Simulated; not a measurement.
# GaBO3 (R-3c): Ge_Ga, q = +1

Wanted: the geometry of Ge_Ga at charge +1 in GaBO3 (R-3c), and the states that it brings. We take a cell of 80 host atoms with 1 Ga taken out and 1 Ge put in.

Method: plane-wave PAW DFT, PBEsol; relaxation and single points of a defect supercell at fixed charge in a uniform background.

## 1. The structure

The cell holds 80 atoms: 15 Ga, 16 B, 48 O and 1 Ge. Its edges and angles: a = 10.832 Å, b = 10.832 Å, c = 10.832 Å, α = 50.1°, β = 50.1°, γ = 50.1°. It derives from GaBO3 (space group R-3c). Nearest the centre at fractional (0.500, 0.500, 0.500): Ge72 at 0.00 Å, O46 at 1.99 Å, O38 at 1.99 Å, O59 at 1.99 Å, O70 at 1.99 Å, O15 at 1.99 Å, O27 at 1.99 Å, B63 at 2.90 Å. The cell carries charge +1.

As a file:

```xyz
80
Lattice="4.5849 2.6471 9.4498 -4.5849 2.6471 9.4498 0.0000 -5.2942 9.4498" Properties=species:S:1:pos:R:3 pbc="T T T"
Ga    0.0000    0.0000    7.0874
Ga    0.0000    0.0000    0.0000
B     0.0000    0.0000    3.5437
B     0.0000    0.0000   10.6311
O     0.9120    1.3235    8.2686
O    -1.6022    0.1281    8.2686
O     0.6902   -1.4516    8.2686
O     1.6022   -0.1281    5.9062
O    -0.6902    1.4516    5.9062
O    -0.9120   -1.3235    5.9062
Ga    0.0000   -2.6471   11.8123
Ga    0.0000   -2.6471    4.7249
B     0.0000   -2.6471    8.2686
B     0.0000   -2.6471   15.3560
O     0.9120   -1.3235   12.9935
O    -1.6022   -2.5190   12.9935
O     0.6902   -4.0987   12.9935
O     1.6022   -2.7752   10.6311
O    -0.6902   -1.1955   10.6311
O    -0.9120   -3.9706   10.6311
Ga   -2.2925    1.3235   11.8123
Ga   -2.2925    1.3235    4.7249
B    -2.2925    1.3235    8.2686
B    -2.2925    1.3235   15.3560
O    -1.3804    2.6471   12.9935
O    -3.8947    1.4516   12.9935
O    -1.6022   -0.1281   12.9935
O    -0.6902    1.1955   10.6311
O    -2.9827    2.7752   10.6311
O    -3.2045    0.0000   10.6311
Ga   -2.2925   -1.3235   16.5372
Ga   -2.2925   -1.3235    9.4498
B    -2.2925   -1.3235   12.9935
B    -2.2925   -1.3235   20.0809
O    -1.3804    0.0000   17.7185
O    -3.8947   -1.1955   17.7185
O    -1.6022   -2.7752   17.7185
O    -0.6902   -1.4516   15.3560
O    -2.9827    0.1281   15.3560
O    -3.2045   -2.6471   15.3560
Ga    2.2925    1.3235   11.8123
Ga    2.2925    1.3235    4.7249
B     2.2925    1.3235    8.2686
B     2.2925    1.3235   15.3560
O     3.2045    2.6471   12.9935
O     0.6902    1.4516   12.9935
O     2.9827   -0.1281   12.9935
O     3.8947    1.1955   10.6311
O     1.6022    2.7752   10.6311
O     1.3804    0.0000   10.6311
Ga    2.2925   -1.3235   16.5372
Ga    2.2925   -1.3235    9.4498
B     2.2925   -1.3235   12.9935
B     2.2925   -1.3235   20.0809
O     3.2045    0.0000   17.7185
O     0.6902   -1.1955   17.7185
O     2.9827   -2.7752   17.7185
O     3.8947   -1.4516   15.3560
O     1.6022    0.1281   15.3560
O     1.3804   -2.6471   15.3560
Ga    0.0000    2.6471   16.5372
Ga    0.0000    2.6471    9.4498
B     0.0000    2.6471   12.9935
B     0.0000    2.6471   20.0809
O     0.9120    3.9706   17.7185
O    -1.6022    2.7752   17.7185
O     0.6902    1.1955   17.7185
O     1.6022    2.5190   15.3560
O    -0.6902    4.0987   15.3560
O    -0.9120    1.3235   15.3560
Ga    0.0000    0.0000   21.2622
Ge    0.0000    0.0000   14.1748
B     0.0000    0.0000   17.7185
B     0.0000    0.0000   24.8058
O     0.9120    1.3235   22.4434
O    -1.6022    0.1281   22.4434
O     0.6902   -1.4516   22.4434
O     1.6022   -0.1281   20.0809
O    -0.6902    1.4516   20.0809
O    -0.9120   -1.3235   20.0809
```

Screening for the image-charge correction: ε∞ = (3.90, 3.90, 3.48), ε0 = (10.39, 10.39, 11.08), from a response run on this crystal (DFPT, PBEsol) at that run's own cell.

The cell's shortest repeat is 9.2 Å.

## 2. Relaxation, PBEsol

Each atom starts 0.05 Å or so off its site in a random direction: a symmetric start keeps its symmetry, and would miss off-centre moves and Jahn–Teller distortions. Forces are taken at one point at (¼, ¼, ¼). The cell holds 1 electron fewer than the neutral one, with a uniform background that keeps it neutral on the whole.

qp1.relax/input.yaml

```yaml
crystal:
  lattice:
    - [2.29245231, 1.32354796, 4.72492267]
    - [-2.29245231, 1.32354796, 4.72492267]
    - [0.0, -2.64709591, 4.72492267]
  atoms:
    - { symbol: Ga, position: [0.5, 0.5, 0.5] }
    - { symbol: Ga, position: [0.0, 0.0, 0.0] }
    - { symbol: B, position: [0.25, 0.25, 0.25] }
    - { symbol: B, position: [0.75, 0.75, 0.75] }
    - { symbol: O, position: [0.94892307, 0.55107693, 0.25] }
    - { symbol: O, position: [0.25, 0.94892307, 0.55107693] }
    - { symbol: O, position: [0.55107693, 0.25, 0.94892307] }
    - { symbol: O, position: [0.75, 0.05107693, 0.44892307] }
    - { symbol: O, position: [0.44892307, 0.75, 0.05107693] }
    - { symbol: O, position: [0.05107693, 0.44892307, 0.75] }
  supercell: [2, 2, 2]
  defects: [{ substitution: { at: 71, symbol: Ge } }]
total_charge: 1
basis:
  ecutwfc: 420
  xc_grid: 2
hamiltonian:
  xc: pbesol
kpoints:
  mp_grid: { grid: [1, 1, 1], shift: [0.25, 0.25, 0.25] }
scf:
  occupations: { method: fixed }
  max_iter: 80
output:
  forces: true
  charged_corrections: { epsilon: [3.9, 3.9, 3.48], static_epsilon: [10.39, 10.39, 11.08] }
relax:
  f_tol: 0.02
  max_steps: 80
  random_displacement: { amplitude: 0.05, seed: 3806 }
checkpoint:
  write: "../qp1.relax.run"
  compress: false
  write_wavefunctions: true
  write_every: 100000
```

Run with:

```console
$ dft run input.yaml --threads 4 --pin off --max-ram 7536MiB --backend cpu --events-out ev --progress --plain --runs-dir out
```

Numbers of over 12 decimals in the logs are rounded to 6 here.

The program printed:

```text
[... repeated set-up lines and file paths are left out, and long positions are rounded to six places ...]
Engine: dft, aarch64-unknown-linux-gnu
Pseudopotentials: kind: paw
Pseudopotential: Ga, paw, valence charge 13, recommended cutoff 420 eV (normal), Ga.paw
Pseudopotential: B, paw, valence charge 3, recommended cutoff 420 eV (normal), B.paw
Pseudopotential: O, paw, valence charge 6, recommended cutoff 420 eV (normal), O.paw
Pseudopotential: Ge, paw, valence charge 14, recommended cutoff 420 eV (normal), Ge.paw
Functional definition: PBEsol
  exchange = pbesol_x
  correlation = pbesol_c
Crystal: 80 atoms, lattice volume = 688.139 Å³
Basis set: ecut = 420 eV, 13447 PW (Γ), exchange–correlation on 150×150×150 points (8 copies of the dense FFT grid, shifted against one another)
Bands: 352, of which v1, the nominal top of the filled ones, is band 272 counted from 1 (271 counted from 0)
Symmetry: 1 space group operations
k-points: 1
Non-local potential: Ga, projectors of the file, l = 0: 2, l = 1: 2, l = 2: 3, l = 3: 1
Non-local potential: B, projectors of the file, l = 0: 2, l = 1: 2, l = 2: 1
Non-local potential: O, projectors of the file, l = 0: 2, l = 1: 2, l = 2: 1
Non-local potential: Ge, projectors of the file, l = 0: 2, l = 1: 2, l = 2: 3, l = 3: 1
PAW form: soft (Blöchl's): semilocal exchange-correlation on the pseudo side does not see the compensation charge
PAW frozen core: Ga, regenerated for the run's functional, and the local potential with it (the file was generated under x = pbe(κ = 0.804, μ = 0.219515), c = pbe(β = 0.066725))
PAW frozen core: B, regenerated for the run's functional, and the local potential with it (the file was generated under x = pbe(κ = 0.804, μ = 0.219515), c = pbe(β = 0.066725))
PAW frozen core: O, regenerated for the run's functional, and the local potential with it (the file was generated under x = pbe(κ = 0.804, μ = 0.219515), c = pbe(β = 0.066725))
PAW frozen core: Ge, regenerated for the run's functional, and the local potential with it (the file was generated under x = pbe(κ = 0.804, μ = 0.219515), c = pbe(β = 0.066725))
PAW one-centre angular grid: Ga, 590 points (default); XC on 64 Gauss nodes
PAW one-centre angular grid: B, 110 points (default); XC on 64 Gauss nodes
PAW one-centre angular grid: O, 110 points (default); XC on 64 Gauss nodes
PAW one-centre angular grid: Ge, 590 points (default); XC on 64 Gauss nodes
Initial density: superposition of atomic densities (neutral atoms scaled as one to the charged cell's electrons: chi_scale 0, normalization atom), corrected by the library's trained network
Initial wavefunctions: pseudopotential atomic-orbital guess
Functional: x = pbesol(κ = 0.804, μ = 0.123457), c = pbesol(β = 0.046)
SCF iter   1: F=—  HF=-89823.176670 eV  |F-HF|=—  |Δ(HF+E_count)|=         —  Δρ=1.29e-2  dr2=9.69e-1  ethr=1.77e-3  ⟨swp⟩=5.0  Hψ=1109  notcnv=0  defer=78
preconditioner: auto → Resta (q_TF=auto, 2.623 Å⁻¹)  ε∞=4.2  [insulator: Δε(μ)=2.794 eV  Ē_g=18.374 eV  n_scr=210 (ndim 8)  ℏωp=33.0 eV  f_vac=0.000  ε∞_Penn≈4.2]
SCF iter   2: F=—  HF=-89822.888306 eV  |F-HF|=—  |Δ(HF+E_count)|=   2.88e-1  Δρ=2.77e-3  dr2=6.72e-2  ethr=1.78e-4  ⟨swp⟩=2.0  Hψ=509  notcnv=0  defer=78
SCF iter   3: F=—  HF=-89822.868119 eV  |F-HF|=—  |Δ(HF+E_count)|=   2.02e-2  Δρ=1.41e-3  dr2=1.78e-2  ethr=1.24e-5  ⟨swp⟩=3.0  Hψ=500  notcnv=0  defer=78
SCF iter   4: F=—  HF=-89822.863912 eV  |F-HF|=—  |Δ(HF+E_count)|=   4.21e-3  Δρ=4.49e-4  dr2=9.14e-4  ethr=3.27e-6  ⟨swp⟩=3.0  Hψ=553  notcnv=0  defer=78
SCF iter   5: F=—  HF=-89822.864864 eV  |F-HF|=—  |Δ(HF+E_count)|=   9.52e-4  Δρ=1.59e-4  dr2=1.42e-4  ethr=1.68e-7  ⟨swp⟩=2.0  Hψ=593  notcnv=0  defer=78
SCF iter   6: F=—  HF=-89822.864839 eV  |F-HF|=—  |Δ(HF+E_count)|=   2.50e-5  Δρ=4.38e-5  dr2=1.35e-5  ethr=2.62e-8  ⟨swp⟩=2.0  Hψ=550  notcnv=0  defer=78
SCF iter   7: F=-89822.864834 eV  HF=-89822.864835 eV  |F-HF|=1.17e-6  |Δ(HF+E_count)|=   3.74e-6  Δρ=1.75e-5  dr2=1.85e-6  ethr=1.84e-9  ⟨swp⟩=4.0  Hψ=1143  notcnv=0
SCF 1 converged in 7 iterations: F = -89822.864834 eV  dr2 = 1.85e-6
  greatest PAW one-centre occupation: 0.999 electrons in one spin orbital (limit 2), on the Ge atom at site 71 (counted from 0), in its partial waves of l = 2
relax step   1: F+E_penalty+E_count = -89822.86483413 eV  Δ(F+E_penalty+E_count) = +0.000e0 eV  max|allowed force component| = 4.260e0 eV/Å  Δτ_max = 0.0000 Å  (7 SCF iters, dr2 threshold 1.00e-5 eV, accepted)
[... the SCF cycles and remarks between the steps are left out from here to the last step ...]
relax step   2: F+E_penalty+E_count = -89824.80752460 eV  Δ(F+E_penalty+E_count) = -1.943e0 eV  max|allowed force component| = 1.612e0 eV/Å  Δτ_max = 0.0882 Å  (6 SCF iters, dr2 threshold 1.00e-4 eV, accepted)
relax step   3: F+E_penalty+E_count = -89825.62062958 eV  Δ(F+E_penalty+E_count) = -8.131e-1 eV  max|allowed force component| = 2.111e-1 eV/Å  Δτ_max = 0.0777 Å  (6 SCF iters, dr2 threshold 1.00e-4 eV, accepted)
relax step   4: F+E_penalty+E_count = -89825.63523898 eV  Δ(F+E_penalty+E_count) = -1.461e-2 eV  max|allowed force component| = 2.269e-2 eV/Å  Δτ_max = 0.0158 Å  (5 SCF iters, dr2 threshold 2.79e-6 eV, accepted)
SCF iter   1: F=—  HF=-89825.634670 eV  |F-HF|=—  |Δ(HF+E_count)|=         —  Δρ=4.12e-4  dr2=4.35e-4  ethr=1.26e-6  ⟨swp⟩=4.0  Hψ=709  notcnv=0  defer=78
SCF iter   2: F=—  HF=-89825.634547 eV  |F-HF|=—  |Δ(HF+E_count)|=   1.23e-4  Δρ=2.05e-4  dr2=1.05e-4  ethr=7.99e-8  ⟨swp⟩=2.0  Hψ=576  notcnv=0  defer=74
SCF iter   3: F=—  HF=-89825.634544 eV  |F-HF|=—  |Δ(HF+E_count)|=   2.87e-6  Δρ=3.22e-5  dr2=4.84e-6  ethr=1.92e-8  ⟨swp⟩=2.0  Hψ=493  notcnv=0  defer=74
SCF iter   4: F=—  HF=-89825.635621 eV  |F-HF|=—  |Δ(HF+E_count)|=   1.08e-3  Δρ=1.18e-5  dr2=7.56e-7  ethr=8.89e-10  ⟨swp⟩=2.0  Hψ=548  notcnv=0  defer=74
SCF iter   5: F=—  HF=-89825.635621 eV  |F-HF|=—  |Δ(HF+E_count)|=   6.91e-8  Δρ=4.88e-6  dr2=1.40e-7  ethr=1.39e-10  ⟨swp⟩=2.0  Hψ=553  notcnv=0  defer=74
SCF iter   6: F=-89825.635621 eV  HF=-89825.635621 eV  |F-HF|=7.28e-10  |Δ(HF+E_count)|=   1.06e-8  Δρ=1.28e-6  dr2=1.23e-8  ethr=1.84e-11  ⟨swp⟩=4.0  Hψ=909  notcnv=0
SCF 5 converged in 6 iterations: F = -89825.635621 eV  dr2 = 1.23e-8
relax step   5: F+E_penalty+E_count = -89825.63562116 eV  Δ(F+E_penalty+E_count) = -3.822e-4 eV  max|allowed force component| = 2.402e-3 eV/Å  Δτ_max = 0.0027 Å  (6 SCF iters, accepted)
NSCF: frozen V_eff on 1 k-points
the band table was solved once a step of the walk had ended and its energy, with any forces and stress, was formed, with the checks that follow a solve (1446 applications of the Hamiltonian). They found nothing against the state; [...]
SCF converged after 6 iterations
Free energy (F): -89825.635621 eV
Harris-Foulkes:  -89825.635621 eV  (|F-HF|=7.28e-10)
Internal energy: -89825.635621 eV  (E = F + TS)
E sigma→0 (E₀):  -89825.635621 eV
Fermi energy:    7.623220 eV
--- Per-component energies (eV) ---
  E_band       = -666.101989
  E_kinetic    = 11082.814314
  E_local      = -44645.424391  (includes V_loc(G=0)·N_el)
  E_nonlocal   = 9480.461629
  E_hartree    = 18985.437299
  E_xc         = -5056.599000
  E_vxc        = -5971.422075  (∫ρ·V_xc dr)
  E_paw        = -39954.070060  (= ΣΔE_a)
  E_vpaw       = -8583.527678  (= ΣTr[D̂ρ^β])
  E_aug_tail   = 0.119364  (compensation charges beyond the density's cutoff)
  E_ewald      = -39734.166574
  E_core_change = 15.791798  (= ΣΔE_core)
  E_smearing   = -0.000000  (= −TS)
  E_closure    = 0.000000  (closes the sum)
  E_deformation_potential = 17.105829  (in the stress; not in F)
  Σ components = -89825.635621   (vs F -89825.635621, Δ=0.00e0)
--- Forces (eV/Å), atoms counted from 1 ---
  atom   1  Ga    -0.00050716     0.00001459    -0.00104512
  atom   2  Ga     0.00034443     0.00004483    -0.00066503
  [... 12 atoms left out ...]
  atom  15  O     -0.00084796    -0.00086038    -0.00084361
  [... 11 atoms left out ...]
  atom  27  O     -0.00021132     0.00133159    -0.00085492
  [... 5 atoms left out ...]
  atom  33  B     -0.00109937    -0.00083438    -0.00008185
  [... 4 atoms left out ...]
  atom  38  O     -0.00062935     0.00020650     0.00089498
  [... 5 atoms left out ...]
  atom  44  B      0.00182251     0.00088064     0.00043097
  [... 1 atom left out ...]
  atom  46  O      0.00075711    -0.00066265    -0.00024729
  [... 12 atoms left out ...]
  atom  59  O      0.00041360    -0.00026401    -0.00004647
  [... 3 atoms left out ...]
  atom  63  B      0.00004949     0.00147633    -0.00029188
  [... 6 atoms left out ...]
  atom  70  O      0.00066879     0.00034038     0.00024367
  [... 1 atom left out ...]
  atom  72  Ge    -0.00000986     0.00000318    -0.00044308
  [... 8 atoms left out ...]
  max |Σ_I F_I| component: 1.46e-5 eV/Å
--- Charged-cell corrections in eV (Makov–Payne, q = +1.000 e, ε = [10.390, 10.390, 11.080]) ---
  F (periodic)     = -89825.635621  (uncorrected; the corrections below are reported, never added to it)
  E_corr1          = +0.220341  (monopole, q²α_M/2ε̄L, of the cell on which ε is isotropic)
  F Makov-Payne    = -89825.415280  (F + E_corr1; no measured alignment; for a localised charge, not one spread in a band: unchecked)
  no potential alignment in this run, which stands beside a crystal: run the host's input off dft write-host-input, and read the two finished runs by dft place-levels (neither reads a slab, a wire or a sheet, whose cell leaves a vacuum)
--- Band table (eV) ---
  k-point 0: bands = ["-16.4390", "-16.4390", "-16.2444", "-16.2443", [... 344 left out ...] "20.2733", "20.4389", "20.5442", "20.6765"]
--- Relaxed structure (5 steps of the walk, 5 accepted, 0 SCFs on fresh bases) ---
  F+E_penalty+E_count = -89825.63562116 eV   max|allowed force component| = 2.402e-3 eV/Å
  atoms:
    - { symbol: Ga, position: [0.249754, 0.250657, 0.250210] }
    - { symbol: Ga, position: [-0.000449, 0.000475, 1.8275655426629037e-5] }
    [... 12 atoms left out ...]
    - { symbol: O, position: [0.476948, 0.282397, 0.622392] }
    [... 11 atoms left out ...]
    - { symbol: O, position: [0.281494, 0.622834, 0.477414] }
    [... 5 atoms left out ...]
    - { symbol: B, position: [0.126117, 0.623738, 0.627709] }
    [... 4 atoms left out ...]
    - { symbol: O, position: [0.377179, 0.523083, 0.718077] }
    [... 5 atoms left out ...]
    - { symbol: B, position: [0.872995, 0.377181, 0.372339] }
    [... 1 atom left out ...]
    - { symbol: O, position: [0.621932, 0.477845, 0.281958] }
    [... 12 atoms left out ...]
    - { symbol: O, position: [0.717619, 0.378094, 0.522641] }
    [... 3 atoms left out ...]
    - { symbol: B, position: [0.622842, 0.628143, 0.126583] }
    [... 6 atoms left out ...]
    - { symbol: O, position: [0.522181, 0.718526, 0.377637] }
    [... 1 atom left out ...]
    - { symbol: Ge, position: [0.499560, 0.500463, 0.500021] }
    [... 8 atoms left out ...]
```

Elapsed: 55 s, on 4 threads of Arm Neoverse V2, shared host; peak memory 1.8 GiB; 3.4 min of CPU time.

The steps of the relaxation:

| step | energy less that of the first step (eV) | largest force component (eV/Å) |
| --- | --- | --- |
| 1 | 0.0000 | 4.2601 |
| 2 | -1.9427 | 1.6115 |
| 3 | -2.7558 | 0.2111 |
| 4 | -2.7704 | 0.0227 |
| 5 | -2.7708 | 0.0024 |

The atoms that moved most (Å, from the sites as typed, ahead of the random displacement, the mean shift of all atoms taken out):

| atom | dx | dy | dz | length |
| --- | --- | --- | --- | --- |
| O27 | 0.041 | -0.006 | 0.063 | 0.076 |
| O38 | 0.025 | 0.033 | -0.063 | 0.076 |
| O15 | -0.016 | 0.039 | 0.063 | 0.076 |
| O46 | -0.025 | -0.033 | 0.063 | 0.076 |
| O70 | 0.016 | -0.039 | -0.063 | 0.076 |
| O59 | -0.041 | 0.005 | -0.063 | 0.076 |
| Ga31 | -0.025 | 0.000 | 0.023 | 0.034 |
| Ga41 | 0.025 | -0.001 | -0.023 | 0.034 |

The largest force component ends at 0.0024 eV/Å, within the tolerance of 0.02 eV/Å. The energy fell by 2.77 eV, counted from the randomly displaced start.

Neighbours of Ge72 at the end:

| atom | distance (Å) |
| --- | --- |
| O38 | 1.925 |
| O59 | 1.925 |
| O27 | 1.925 |
| O70 | 1.925 |
| O46 | 1.925 |
| O15 | 1.925 |
| B14 | 2.884 |
| B44 | 2.884 |
| B24 | 2.884 |
| B63 | 2.884 |
| B33 | 2.884 |
| B53 | 2.884 |

(Continued in part 2 of 2.)

[Logs are printed without paths, hosts, clocks, repeated set-up lines and the standing remarks that a program may print on its own settings, such as how far it seeks lower states.]

[Hosts, paths, dates, database ids (printed as entryN), source tags and the programs' standing remarks are cut or masked in the printed files.]

[A defect's name tells the site on which it was built; relaxed atoms can leave that site.]

[For some hosts the program warned that the k-mesh of the response run may be too coarse for force constants and the static dielectric constant; such warnings are not shown here.]
